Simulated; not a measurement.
# Charge state +1 of V_S in ZnS (F-43m)

Aim: the structure, spin and electronic states of V_S in ZnS (F-43m) with charge +1. The model is a cell of 54 host atoms with 1 S taken out.

Calculated with an electronic-structure code; plane-wave PAW DFT, r2SCAN; relaxation and single points of a defect supercell at fixed charge in a uniform background.

## (1) The starting structure

The cell holds 53 atoms: 27 Zn and 26 S. Cell: a = 11.435 Å, b = 11.435 Å, c = 11.435 Å, α = 60.0°, β = 60.0°, γ = 60.0°. It derives from ZnS (space group F-43m). Nearest the centre at fractional (0.250, 0.583, 0.583): Zn34 at 2.33 Å, Zn16 at 2.33 Å, Zn28 at 2.33 Å, Zn32 at 2.33 Å, S15 at 3.81 Å, S11 at 3.81 Å, S51 at 3.81 Å, S6 at 3.81 Å. The cell carries charge +1.

The host's dielectric constants go in as inputs: 6.09 for the electrons alone, 9.21 with the ions, computed on the host (DFPT, PBEsol, on the r2SCAN cell), and a cell off the functional's own equilibrium shifts the ionic part.

The cell's shortest repeat is 11.4 Å.

The run is spin-polarised, with the moment locked to 1 μB.

## (2) Geometry, r2SCAN

Each atom starts 0.05 Å or so off its site in a random direction: a symmetric start keeps its symmetry, and would miss off-centre moves and Jahn–Teller distortions. Forces are taken at one point at (¼, ¼, ¼). The cell holds 1 electron fewer than the neutral one, with a uniform background that keeps it neutral on the whole. The electron count is odd, so at least one spin is unpaired; this run locks the moment at 1 μB.

Input file qp1_M1.relax/input.yaml:

```yaml
crystal:
  lattice:
    - [0.0, 8.08548368, 8.08548368]
    - [8.08548368, 0.0, 8.08548368]
    - [8.08548368, 8.08548368, 0.0]
  atoms:
    - { symbol: Zn, position: [0.0, 0.0, 0.0] }
    - { symbol: S, position: [0.25, 0.25, 0.25] }
    - { symbol: Zn, position: [0.0, 0.0, 0.33333333] }
    - { symbol: S, position: [0.25, 0.25, 0.58333333] }
    - { symbol: Zn, position: [0.0, 0.0, 0.66666667] }
    - { symbol: S, position: [0.25, 0.25, 0.91666667] }
    - { symbol: Zn, position: [0.0, 0.33333333, 0.0] }
    - { symbol: S, position: [0.25, 0.58333333, 0.25] }
    - { symbol: Zn, position: [0.0, 0.33333333, 0.33333333] }
    - { symbol: Zn, position: [0.0, 0.33333333, 0.66666667] }
    - { symbol: S, position: [0.25, 0.58333333, 0.91666667] }
    - { symbol: Zn, position: [0.0, 0.66666667, 0.0] }
    - { symbol: S, position: [0.25, 0.91666667, 0.25] }
    - { symbol: Zn, position: [0.0, 0.66666667, 0.33333333] }
    - { symbol: S, position: [0.25, 0.91666667, 0.58333333] }
    - { symbol: Zn, position: [0.0, 0.66666667, 0.66666667] }
    - { symbol: S, position: [0.25, 0.91666667, 0.91666667] }
    - { symbol: Zn, position: [0.33333333, 0.0, 0.0] }
    - { symbol: S, position: [0.58333333, 0.25, 0.25] }
    - { symbol: Zn, position: [0.33333333, 0.0, 0.33333333] }
    - { symbol: S, position: [0.58333333, 0.25, 0.58333333] }
    - { symbol: Zn, position: [0.33333333, 0.0, 0.66666667] }
    - { symbol: S, position: [0.58333333, 0.25, 0.91666667] }
    - { symbol: Zn, position: [0.33333333, 0.33333333, 0.0] }
    - { symbol: S, position: [0.58333333, 0.58333333, 0.25] }
    - { symbol: Zn, position: [0.33333333, 0.33333333, 0.33333333] }
    - { symbol: S, position: [0.58333333, 0.58333333, 0.58333333] }
    - { symbol: Zn, position: [0.33333333, 0.33333333, 0.66666667] }
    - { symbol: S, position: [0.58333333, 0.58333333, 0.91666667] }
    - { symbol: Zn, position: [0.33333333, 0.66666667, 0.0] }
    - { symbol: S, position: [0.58333333, 0.91666667, 0.25] }
    - { symbol: Zn, position: [0.33333333, 0.66666667, 0.33333333] }
    - { symbol: S, position: [0.58333333, 0.91666667, 0.58333333] }
    - { symbol: Zn, position: [0.33333333, 0.66666667, 0.66666667] }
    - { symbol: S, position: [0.58333333, 0.91666667, 0.91666667] }
    - { symbol: Zn, position: [0.66666667, 0.0, 0.0] }
    - { symbol: S, position: [0.91666667, 0.25, 0.25] }
    - { symbol: Zn, position: [0.66666667, 0.0, 0.33333333] }
    - { symbol: S, position: [0.91666667, 0.25, 0.58333333] }
    - { symbol: Zn, position: [0.66666667, 0.0, 0.66666667] }
    - { symbol: S, position: [0.91666667, 0.25, 0.91666667] }
    - { symbol: Zn, position: [0.66666667, 0.33333333, 0.0] }
    - { symbol: S, position: [0.91666667, 0.58333333, 0.25] }
    - { symbol: Zn, position: [0.66666667, 0.33333333, 0.33333333] }
    - { symbol: S, position: [0.91666667, 0.58333333, 0.58333333] }
    - { symbol: Zn, position: [0.66666667, 0.33333333, 0.66666667] }
    - { symbol: S, position: [0.91666667, 0.58333333, 0.91666667] }
    - { symbol: Zn, position: [0.66666667, 0.66666667, 0.0] }
    - { symbol: S, position: [0.91666667, 0.91666667, 0.25] }
    - { symbol: Zn, position: [0.66666667, 0.66666667, 0.33333333] }
    - { symbol: S, position: [0.91666667, 0.91666667, 0.58333333] }
    - { symbol: Zn, position: [0.66666667, 0.66666667, 0.66666667] }
    - { symbol: S, position: [0.91666667, 0.91666667, 0.91666667] }
  host:
    repeats: [3, 3, 3]
    atoms:
      - { symbol: Zn, position: [0.0, 0.0, 0.0] }
      - { symbol: S, position: [0.75, 0.75, 0.75] }
total_charge: 1
basis:
  ecutwfc: 500
  xc_grid: 2
hamiltonian:
  xc: r2scan
  pseudopotentials: { kind: paw, paw: { folder: soft_1 } }
kpoints:
  mp_grid: { grid: [1, 1, 1], shift: [0.25, 0.25, 0.25] }
magnetization:
  spin_polarized: true
  initial_magnetization: 1
  spin_locking: { lock_magnetization: hard }
scf:
  occupations: { method: fixed }
  max_iter: 60
output:
  forces: true
  charged_corrections:
    epsilon: 6.09
    static_epsilon: 9.21
    defect_position: [0.25, 0.583333, 0.583333]
relax:
  f_tol: 0.02
  max_steps: 80
  random_displacement: { amplitude: 0.05, seed: 298 }
checkpoint:
  write: "../qp1_M1.relax.run"
  compress: false
  write_wavefunctions: true
  write_every: 100000
```

Run with:

```bash
$ dft run input.yaml --threads 8 --pin off --max-ram 15073MiB --backend cpu --events-out ev --progress --plain --runs-dir out
```

Numbers of over 12 decimals in the logs are rounded to 6 here.

Log:

```text
[... repeated set-up lines and file paths are left out, and long positions are rounded to six places ...]
Warning: This run holds its total moment fixed (magnetization.spin_locking.lock_magnetization: hard) and mixes its density by anderson or broyden (scf.mixing.algorithm, typed or taken by auto). [...]
Engine: dft, aarch64-unknown-linux-gnu
Pseudopotentials: kind: paw
Pseudopotential: Zn, paw, valence charge 12, recommended cutoff 500 eV (meta_gga), soft_1/Zn.paw
Pseudopotential: S, paw, valence charge 6, recommended cutoff 500 eV (meta_gga), soft_1/S.paw
Functional definition: r2SCAN
  parameter k0 = 0.174
  parameter k1 = 0.065
  parameter a1 = 4.9479
  exchange = r2scan_x(k0 = k0, k1 = k1, a1 = a1)
  correlation = r2scan_c
Crystal: 53 atoms, lattice volume = 1057.178 Å³
Basis set: ecut = 500 eV, 26813 PW (Γ), exchange–correlation on 180×180×180 points (8 copies of the dense FFT grid, shifted against one another)
Bands: 293, of which v1, the nominal top of the filled ones, is band 240 counted from 1 (239 counted from 0)
Symmetry: 1 space group operations
k-points: 1
Non-local potential: Zn, projectors of the file, l = 0: 2, l = 1: 2, l = 2: 3, l = 3: 1
Non-local potential: S, projectors of the file, l = 0: 2, l = 1: 2, l = 2: 1
PAW form: soft (Blöchl's): semilocal exchange-correlation on the pseudo side does not see the compensation charge
PAW frozen core: Zn, regenerated for the run's functional (the file was generated under x = pbe(κ = 0.804, μ = 0.219515), c = pbe(β = 0.066725))
PAW frozen core: S, regenerated for the run's functional (the file was generated under x = pbe(κ = 0.804, μ = 0.219515), c = pbe(β = 0.066725))
PAW one-centre angular grid: Zn, 590 points (default); XC on 160 Gauss nodes
PAW one-centre angular grid: S, 302 points (default); XC on 160 Gauss nodes
Initial density: superposition of atomic densities (chi_scale 0.1, normalization cell, long waves kept (reshape's long-wave potential 0.16 eV rms))
Starting moments: Σ|m| = 1 μB on 53 of 53 sites
Initial wavefunctions: pseudopotential atomic-orbital guess
Functional: x = r2scan, c = r2scan; τ floored in thin density (d = 2e-4 eV/Å³)
SCF iter   1: F=—  HF=-113399.590543 eV  |F-HF|=—  |Δ(HF+E_count)|=         —  Δρ=3.17e-2 (↑2.94e-2 ↓3.17e-2)  dr2=2.10e1  dr2_τ=9.70e-2  dr2_m=3.63e-2  M=1.000 μB ∫|m|=1.036 μB  β_m=1.20  ethr=3.10e-3  ⟨swp⟩=5.0  Hψ=2138  notcnv=0  defer=98
preconditioner: auto → Resta (q_TF=auto, 2.391 Å⁻¹)  ε∞=5.4  [insulator: Δε(μ)=1.046 eV  Ē_g=11.910 eV  n_scr=258 (ndim 8)  ℏωp=25.0 eV  f_vac=0.002  ε∞_Penn≈5.4]
spin=Collinear: Resta preconditioning applied to the charge; magnetization (m = ρ↑ − ρ↓) channel mixes plain (no charge-response kernel on spin).
SCF iter   2: F=—  HF=-113396.863363 eV  |F-HF|=—  |Δ(HF+E_count)|=    2.73e0  Δρ=1.70e-2 (↑1.69e-2 ↓1.70e-2)  dr2=7.52e0  dr2_τ=1.38e-2  dr2_m=1.47e-3  M=1.000 μB ∫|m|=1.106 μB  β_m=1.20  ethr=3.10e-3  ⟨swp⟩=2.0  Hψ=1009  notcnv=0  defer=98  κ⁻¹=1.0e0(r=1)
SCF iter   3: F=—  HF=-113396.542204 eV  |F-HF|=—  |Δ(HF+E_count)|=   3.21e-1  Δρ=5.81e-3 (↑5.79e-3 ↓5.81e-3)  dr2=1.31e0  dr2_τ=4.14e-3  dr2_m=4.06e-3  M=1.000 μB ∫|m|=1.094 μB  β_m=1.20  ethr=1.57e-3  ⟨swp⟩=2.5  Hψ=998  notcnv=0  defer=101  κ⁻¹=2.0e-2(r=2)
SCF iter   4: F=—  HF=-113396.556537 eV  |F-HF|=—  |Δ(HF+E_count)|=   1.43e-2  Δρ=2.17e-3 (↑2.17e-3 ↓1.99e-3)  dr2=1.19e-1  dr2_τ=9.09e-4  dr2_m=1.07e-2  M=1.000 μB ∫|m|=1.102 μB  β_m=1.20  ethr=2.73e-4  ⟨swp⟩=3.0  Hψ=1019  notcnv=0  defer=103  κ⁻¹=9.1e-3(r=3)
SCF iter   5: F=—  HF=-113396.620726 eV  |F-HF|=—  |Δ(HF+E_count)|=   6.42e-2  Δρ=1.71e-3 (↑1.71e-3 ↓1.68e-3)  dr2=6.61e-2  dr2_τ=2.95e-4  dr2_m=4.46e-5  M=1.000 μB ∫|m|=1.089 μB  β_m=1.20  ethr=2.49e-5  ⟨swp⟩=2.5  Hψ=905  notcnv=0  defer=103  κ⁻¹=1.6e-3(r=4)
SCF iter   6: F=—  HF=-113396.616362 eV  |F-HF|=—  |Δ(HF+E_count)|=   4.36e-3  Δρ=7.90e-4 (↑7.52e-4 ↓7.90e-4)  dr2=1.54e-2  dr2_τ=5.04e-5  dr2_m=7.64e-5  M=1.000 μB ∫|m|=1.085 μB  β_m=1.20  ethr=1.38e-5  ⟨swp⟩=3.5  Hψ=945  notcnv=0  defer=103  κ⁻¹=8.4e-4(r=5)
SCF iter   7: F=—  HF=-113396.611303 eV  |F-HF|=—  |Δ(HF+E_count)|=   5.06e-3  Δρ=2.42e-4 (↑2.42e-4 ↓2.40e-4)  dr2=1.29e-3  dr2_τ=1.51e-5  dr2_m=3.40e-6  M=1.000 μB ∫|m|=1.086 μB  β_m=1.20  ethr=3.21e-6  ⟨swp⟩=2.0  Hψ=571  notcnv=0  defer=103  κ⁻¹=3.2e-5(r=6)
SCF iter   8: F=—  HF=-113396.614817 eV  |F-HF|=—  |Δ(HF+E_count)|=   3.51e-3  Δρ=1.59e-4 (↑1.59e-4 ↓1.53e-4)  dr2=4.80e-4  dr2_τ=2.95e-6  dr2_m=1.33e-6  M=1.000 μB ∫|m|=1.086 μB  β_m=1.20  ethr=2.69e-7  ⟨swp⟩=2.0  Hψ=1016  notcnv=0  defer=103  κ⁻¹=1.6e-5(r=7)
SCF iter   9: F=—  HF=-113396.616581 eV  |F-HF|=—  |Δ(HF+E_count)|=   1.76e-3  Δρ=1.40e-4 (↑1.27e-4 ↓1.40e-4)  dr2=4.70e-4  dr2_τ=1.03e-6  dr2_m=6.01e-7  M=1.000 μB ∫|m|=1.086 μB  β_m=1.20  ethr=1.00e-7  ⟨swp⟩=2.0  Hψ=1047  notcnv=0  defer=103  κ⁻¹=9.9e-7(r=8)
SCF iter  10: F=—  HF=-113396.616344 eV  |F-HF|=—  |Δ(HF+E_count)|=   2.37e-4  Δρ=7.80e-5 (↑7.61e-5 ↓7.80e-5)  dr2=1.70e-4  dr2_τ=3.89e-7  dr2_m=5.27e-8  M=1.000 μB ∫|m|=1.086 μB  β_m=1.20  ethr=9.80e-8  ⟨swp⟩=1.0  Hψ=488  notcnv=0  defer=103  κ⁻¹=5.6e-7(r=8)
SCF iter  11: F=—  HF=-113396.616122 eV  |F-HF|=—  |Δ(HF+E_count)|=   2.23e-4  Δρ=2.92e-5 (↑2.85e-5 ↓2.92e-5)  dr2=9.26e-6  dr2_τ=3.84e-8  dr2_m=3.69e-8  M=1.000 μB ∫|m|=1.086 μB  β_m=1.20  ethr=3.55e-8  ⟨swp⟩=2.0  Hψ=875  notcnv=0  defer=103  κ⁻¹=8.6e-7(r=8)
SCF iter  12: F=-113396.616159 eV  HF=-113396.616157 eV  |F-HF|=1.80e-6  |Δ(HF+E_count)|=   3.57e-5  Δρ=9.54e-6 (↑9.54e-6 ↓9.24e-6)  dr2=2.10e-6  dr2_τ=1.51e-8  dr2_m=4.42e-8  M=1.000 μB ∫|m|=1.086 μB  ethr=1.93e-9  ⟨swp⟩=4.0  Hψ=1915  notcnv=0
SCF 1 converged in 12 iterations: F = -113396.616159 eV  dr2 = 2.10e-6
  greatest PAW one-centre occupation: 0.984 electrons in one spin orbital (limit 2), on the Zn atom at site 33 (counted from 0), in its partial waves of l = 2
relax step   1: F+E_penalty+E_count = -113396.61615926 eV  Δ(F+E_penalty+E_count) = +0.000e0 eV  max|allowed force component| = 9.063e-1 eV/Å  Δτ_max = 0.0000 Å  (12 SCF iters, dr2 threshold 1.00e-5 eV, accepted)
[... the SCF cycles and remarks between the steps are left out from here to the last step ...]
relax step   2: F+E_penalty+E_count = -113397.29685568 eV  Δ(F+E_penalty+E_count) = -6.807e-1 eV  max|allowed force component| = 4.805e-1 eV/Å  Δτ_max = 0.1593 Å  (9 SCF iters, dr2 threshold 5.13e-5 eV, accepted)
relax step   3: F+E_penalty+E_count = -113397.43749000 eV  Δ(F+E_penalty+E_count) = -1.406e-1 eV  max|allowed force component| = 2.057e-1 eV/Å  Δτ_max = 0.2000 Å  (10 SCF iters, dr2 threshold 1.44e-5 eV, accepted)
[...]
SCF iter   5: F=—  HF=-113397.519826 eV  |F-HF|=—  |Δ(HF+E_count)|=   6.56e-4  Δρ=1.87e-5 (↑1.75e-5 ↓1.87e-5)  dr2=1.79e-5  dr2_τ=4.14e-8  dr2_m=2.99e-8  M=1.000 μB ∫|m|=1.090 μB  β_m=1.20  ethr=7.03e-9  ⟨swp⟩=2.0  Hψ=894  notcnv=0  defer=99  κ⁻¹=4.8e-4(r=4)
SCF iter   6: F=—  HF=-113397.519833 eV  |F-HF|=—  |Δ(HF+E_count)|=   7.15e-6  Δρ=7.75e-6 (↑7.75e-6 ↓6.51e-6)  dr2=4.23e-6  dr2_τ=5.43e-9  dr2_m=3.68e-8  M=1.000 μB ∫|m|=1.090 μB  β_m=1.20  ethr=3.75e-9  ⟨swp⟩=2.0  Hψ=911  notcnv=0  defer=99  κ⁻¹=1.3e-4(r=5)
SCF iter   7: F=—  HF=-113397.519833 eV  |F-HF|=—  |Δ(HF+E_count)|=   3.41e-8  Δρ=3.29e-6 (↑3.29e-6 ↓3.08e-6)  dr2=4.52e-7  dr2_τ=1.87e-9  dr2_m=9.29e-9  M=1.000 μB ∫|m|=1.090 μB  β_m=1.20  ethr=8.84e-10  ⟨swp⟩=2.5  Hψ=964  notcnv=0  defer=99  κ⁻¹=3.5e-5(r=6)
SCF iter   8: F=—  HF=-113397.519834 eV  |F-HF|=—  |Δ(HF+E_count)|=   3.61e-7  Δρ=2.06e-6 (↑2.02e-6 ↓2.06e-6)  dr2=1.84e-7  dr2_τ=7.17e-10  dr2_m=5.75e-10  M=1.000 μB ∫|m|=1.090 μB  β_m=1.20  ethr=2.09e-11  ⟨swp⟩=4.5  Hψ=2032  notcnv=0  κ⁻¹=8.3e-6(r=7)
SCF iter   9: F=—  HF=-113397.519834 eV  |F-HF|=—  |Δ(HF+E_count)|=   2.65e-7  Δρ=1.01e-6 (↑9.53e-7 ↓1.01e-6)  dr2=3.05e-8  dr2_τ=1.23e-10  dr2_m=5.43e-10  M=1.000 μB ∫|m|=1.090 μB  β_m=1.20  ethr=2.09e-11  ⟨swp⟩=4.0  Hψ=1979  notcnv=0  κ⁻¹=1.5e-6(r=8)
SCF iter  10: F=-113397.519834 eV  HF=-113397.519834 eV  |F-HF|=2.76e-9  |Δ(HF+E_count)|=   2.18e-8  Δρ=6.19e-7 (↑6.19e-7 ↓6.16e-7)  dr2=1.35e-8  dr2_τ=3.54e-11  dr2_m=5.90e-11  M=1.000 μB ∫|m|=1.090 μB  ethr=6.36e-12  ⟨swp⟩=3.0  Hψ=1500  notcnv=0
SCF 6 converged in 10 iterations: F = -113397.519834 eV  dr2 = 1.35e-8
relax step   6: F+E_penalty+E_count = -113397.51983409 eV  Δ(F+E_penalty+E_count) = -6.677e-4 eV  max|allowed force component| = 1.021e-2 eV/Å  Δτ_max = 0.0299 Å  (10 SCF iters, accepted)
NSCF: frozen V_eff on 1 k-points
the band table was solved once a step of the walk had ended and its energy, with any forces and stress, was formed, with the checks that follow a solve (2581 applications of the Hamiltonian). They found nothing against the state; [...]
iter 1 solved again at ethr=2.82e-12 eV; its pass at ethr=3.10e-3 eV (dr2=1.35e-8 eV) is discarded
SCF iter   1: F=—  HF=-113397.519834 eV  |F-HF|=—  |Δ(HF+E_count)|=         —  Δρ=6.19e-7 (↑6.19e-7 ↓6.16e-7)  dr2=1.35e-8  dr2_τ=3.56e-11  dr2_m=5.88e-11  M=1.000 μB ∫|m|=1.090 μB  β_m=1.20  ethr=2.82e-12  ⟨swp⟩=2.0  Hψ=2068  notcnv=0
SCF iter   2: F=-113397.519834 eV  HF=-113397.519834 eV  |F-HF|=2.20e-9  |Δ(HF+E_count)|=   1.34e-9  Δρ=4.85e-7 (↑4.73e-7 ↓4.85e-7)  dr2=8.72e-9  dr2_τ=2.18e-11  dr2_m=4.57e-12  M=1.000 μB ∫|m|=1.090 μB  ethr=2.82e-12  ⟨swp⟩=2.0  Hψ=1073  notcnv=0
SCF 7 converged in 2 iterations: F = -113397.519834 eV  dr2 = 8.72e-9
NSCF: frozen V_eff on 1 k-points
the band table was solved once a step of the walk had ended and its energy, with any forces and stress, was formed, with the checks that follow a solve (1784 applications of the Hamiltonian). They found nothing against the state; [...]
SCF converged after 2 iterations
Stability not checked: this state was not tested for a lower state beside it, because the mixer in use, unlike msr1, does not test its closes by its own steps (another_mixer; see scf.mixing.algorithm and scf.lower_state_search)
Magnetization: 1.0000 μB (240.0000 up, 239.0000 down)
Absolute magnetization: 1.1034 μB (∫|ρ↑−ρ↓|, with the PAW one-centre terms)
Spin contamination: 0.0027 ħ² per cell (⟨S²⟩ above its minimum at these occupations)
Per-site moments (μB) at R_I (Å): [(-5.413934538870076e-6, 0.958613), (0.00098524, 0.957418), (-0.000165286, 0.953545), [... 50 left out ...]
Free energy (F): -113397.519834 eV
Harris-Foulkes:  -113397.519834 eV  (|F-HF|=2.20e-9)
Internal energy: -113397.519834 eV  (E = F + TS)
E sigma→0 (E₀):  -113397.519834 eV
Fermi energy:    6.450910 (↑ 6.450910, ↓ 5.306110) eV
--- Per-component energies (eV) ---
  E_band       = -130.288677
  E_kinetic    = 6687.283858
  E_local      = -61928.203842  (includes V_loc(G=0)·N_el)
  E_nonlocal   = 23203.373495
  E_hartree    = 23728.886523
  E_xc         = -4061.565562
  E_vxc        = -3688.364978  (∫ρ·V_xc dr)
  E_paw        = -67782.370861  (= ΣΔE_a)
  E_vpaw       = -12041.269094  (= ΣTr[D̂ρ^β])
  E_aug_tail   = 0.001884  (compensation charges beyond the density's cutoff)
  E_vtau       = 179.116995  (kinetic-family band-sum trace: ∫τ·v_τ [+ j·A + Jᵃ·Aᵃ] dr)
  E_ewald      = -33237.140740
  E_core_change = -7.784590  (= ΣΔE_core)
  E_smearing   = -0.000000  (= −TS)
  E_closure    = 0.000000  (closes the sum)
  E_deformation_potential = 11.696562  (in the stress; not in F)
  Σ components = -113397.519834   (vs F -113397.519834, Δ=0.00e0)
--- Forces (eV/Å), atoms counted from 1 ---
  atom   1  Zn    -0.00078679    -0.00200096    -0.00346947
  atom   2  S      0.00270297     0.00248320     0.00158768
  [... 8 atoms left out ...]
  atom  11  S     -0.00438165    -0.00336468     0.00072658
  [... 1 atom left out ...]
  atom  13  S      0.00120044    -0.00080996     0.00318692
  [... 1 atom left out ...]
  atom  15  S     -0.00274213     0.00299841    -0.00294093
  atom  16  Zn    -0.00582403     0.00230312     0.00044926
  [... 10 atoms left out ...]
  atom  27  S      0.00040113    -0.00276708    -0.00477085
  atom  28  Zn     0.00128244    -0.00221492    -0.00073906
  [... 3 atoms left out ...]
  atom  32  Zn     0.00186635    -0.00064439    -0.00334790
  [... 1 atom left out ...]
  atom  34  Zn     0.00358206     0.00198603     0.00218626
  [... 12 atoms left out ...]
  atom  47  S      0.00258669     0.00337483    -0.00102880
  [... 3 atoms left out ...]
  atom  51  S      0.00356227    -0.00245406     0.00071160
  [... 2 atoms left out ...]
  max |Σ_I F_I| component: 4.32e-4 eV/Å
--- Charged-cell corrections in eV (Makov–Payne, q = +1.000 e, ε = 9.210) ---
  F (periodic)     = -113397.519834  (uncorrected; the corrections below are reported, never added to it)
  E_corr1          = +0.221642  (monopole, q²α_M/2εL)
  F Makov-Payne    = -113397.298192  (F + E_corr1; no measured alignment; for a localised charge, not one spread in a band: unchecked)
  no potential alignment in this run, which stands beside a crystal: run the host's input off dft write-host-input, and read the two finished runs by dft place-levels (neither reads a slab, a wire or a sheet, whose cell leaves a vacuum)
--- Band table (eV) ---
  k-point 0 ↑: bands = ["-8.2477", "-7.8794", "-7.7103", "-7.7097", [... 285 left out ...] "12.5144", "12.7264", "12.7401", "12.7403"]
  k-point 0 ↓: bands = ["-8.2381", "-7.8685", "-7.6976", "-7.6970", [... 285 left out ...] "12.5268", "12.7439", "12.7508", "12.7509"]
--- Relaxed structure (6 steps of the walk, 6 accepted, 0 SCFs on fresh bases) ---
  F+E_penalty+E_count = -113397.51983409 eV   max|allowed force component| = 1.021e-2 eV/Å
  atoms:
    - { symbol: Zn, position: [-0.000147, 0.000161, -0.000413] }
    - { symbol: S, position: [0.249728, 0.250206, 0.249588] }
    [... 8 atoms left out ...]
    - { symbol: S, position: [0.249065, 0.582592, 0.918056] }
    [... 1 atom left out ...]
    - { symbol: S, position: [0.249385, 0.916794, 0.251382] }
    [... 1 atom left out ...]
    - { symbol: S, position: [0.249064, 0.918731, 0.581962] }
    - { symbol: Zn, position: [-0.017624, 0.672336, 0.671675] }
    [... 10 atoms left out ...]
    - { symbol: S, position: [0.585177, 0.582568, 0.581929] }
    - { symbol: Zn, position: [0.338481, 0.316913, 0.671313] }
    [... 3 atoms left out ...]
    - { symbol: Zn, position: [0.338621, 0.672038, 0.315870] }
    [... 1 atom left out ...]
    - { symbol: Zn, position: [0.343281, 0.676796, 0.676128] }
    [... 12 atoms left out ...]
    - { symbol: S, position: [0.918454, 0.582857, 0.916272] }
    [... 3 atoms left out ...]
    - { symbol: S, position: [0.918475, 0.916917, 0.582228] }
    [... 2 atoms left out ...]
```

Run time: 3.2 min. Hardware: 8 threads of Arm Neoverse V2, shared host; peak memory 4.9 GiB.

Step by step:

| step | energy less that of the first step (eV) | largest force component (eV/Å) |
| --- | --- | --- |
| 1 | 0.0000 | 0.9063 |
| 2 | -0.6807 | 0.4805 |
| 3 | -0.8213 | 0.2057 |
| 4 | -0.9019 | 0.0270 |
| 5 | -0.9030 | 0.0151 |
| 6 | -0.9037 | 0.0102 |

The atoms that moved most (Å, from the sites as typed, ahead of the random displacement, the mean shift of all atoms taken out):

| atom | dx | dy | dz | length |
| --- | --- | --- | --- | --- |
| Zn34 | 0.159 | 0.159 | 0.160 | 0.276 |
| Zn16 | 0.087 | -0.100 | -0.099 | 0.165 |
| Zn32 | -0.097 | -0.096 | 0.083 | 0.160 |
| Zn28 | -0.095 | 0.081 | -0.094 | 0.156 |
| Zn44 | -0.026 | -0.009 | -0.010 | 0.029 |
| Zn7 | -0.010 | -0.009 | -0.026 | 0.029 |
| Zn3 | -0.010 | -0.026 | -0.009 | 0.029 |
| Zn10 | -0.002 | -0.001 | -0.027 | 0.027 |

The largest force component ends at 0.0102 eV/Å, within the tolerance of 0.02 eV/Å. The energy fell by 0.90 eV, counted from the randomly displaced start.

Neighbours of the ideal centre at the end:

| atom | distance (Å) |
| --- | --- |
| Zn28 | 2.487 |
| Zn32 | 2.497 |
| Zn16 | 2.499 |
| Zn34 | 2.610 |
| S6 | 3.797 |
| S47 | 3.799 |
| S21 | 3.800 |
| S51 | 3.803 |
| S25 | 3.803 |
| S13 | 3.804 |
| S4 | 3.805 |
| S45 | 3.807 |
| S8 | 3.809 |
| S11 | 3.818 |
| S27 | 3.820 |
| S15 | 3.822 |

(Part 1 of 2 ends here.)

[Logs are printed without paths, hosts, clocks, repeated set-up lines and the standing remarks that a program may print on its own settings, such as how far it seeks lower states.]

[Hosts, paths, dates, database ids (printed as entryN), source tags and the programs' standing remarks are cut or masked in the printed files.]

[A defect's name tells the site on which it was built; relaxed atoms can leave that site.]

[For some hosts the program warned that the k-mesh of the response run may be too coarse for force constants and the static dielectric constant; such warnings are not shown here.]
